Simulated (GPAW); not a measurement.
Computed results, one entry a study.

### BaTe (Fm-3m): one start, several treatments of the self-energy

Symmetry: Fm-3m, No. 225, cubic system. The conventional cell has a = 6.986 Å, b = 6.986 Å, c = 6.986 Å, α = 90.00°, β = 90.00°, γ = 90.00°. Nearest to Ba lie 6 Te at 3.49 Å. Nearest to Te lie 6 Ba at 3.49 Å. Farther neighbours and most contacts between anions are not listed.

```
method                         : DFT, PBE, plane waves, PAW (and 1 further level or step)
program                        : GPAW 26.7.0
settings of one run            : cutoff 450 eV, GPAW PAW setups 1.2.1 data release, 4×4×4 k-mesh, nbands 148
cost                           : 3 runs, 3.5 min in all on 4 MPI ranks of Arm Neoverse V1, shared host (the runs of this entry)
notes                          : The database entry behind the starting cell differs from later determinations by our own check (about 0.2 % short). The cell and positions come from the Crystallography Open Database and are kept as given unless a step says otherwise. Limits: no spin-orbit coupling. Bands and cutoff are finite, so the gap is not at the basis limit. The miss can reach some tenths of an eV and take either sign; the mesh is an error of its own.
G0W0, Godby-Needs plasmon pole : 2.404 eV
G0W0 with rALDA vertex         : 2.384 eV
known limits                   : not at the basis limit; no spin-orbit coupling
```

G0W0 with rALDA vertex: −0.021 eV against G0W0, Godby-Needs plasmon pole, at other bands or cutoff, so not like for like. With the rALDA kernel as a vertex the gap is 2.30 eV (in the polarisability), 2.58 eV (in the self-energy) and 2.48 eV (in both), against 2.40 eV without.

[Paths, hosts, dates, memory and timing lines, banners, echoed tables and standing remarks are left out of the program output.]

[Logs are printed without paths, hosts, clocks, repeated set-up lines and the standing remarks that a program may print on its own settings, such as how far it seeks lower states.]

[Runs of the session that timed out or met a known fault of the program may be left out.]

[Hosts, paths, dates, database ids (printed as entryN), source tags and the programs' standing remarks are cut or masked in the printed files.]
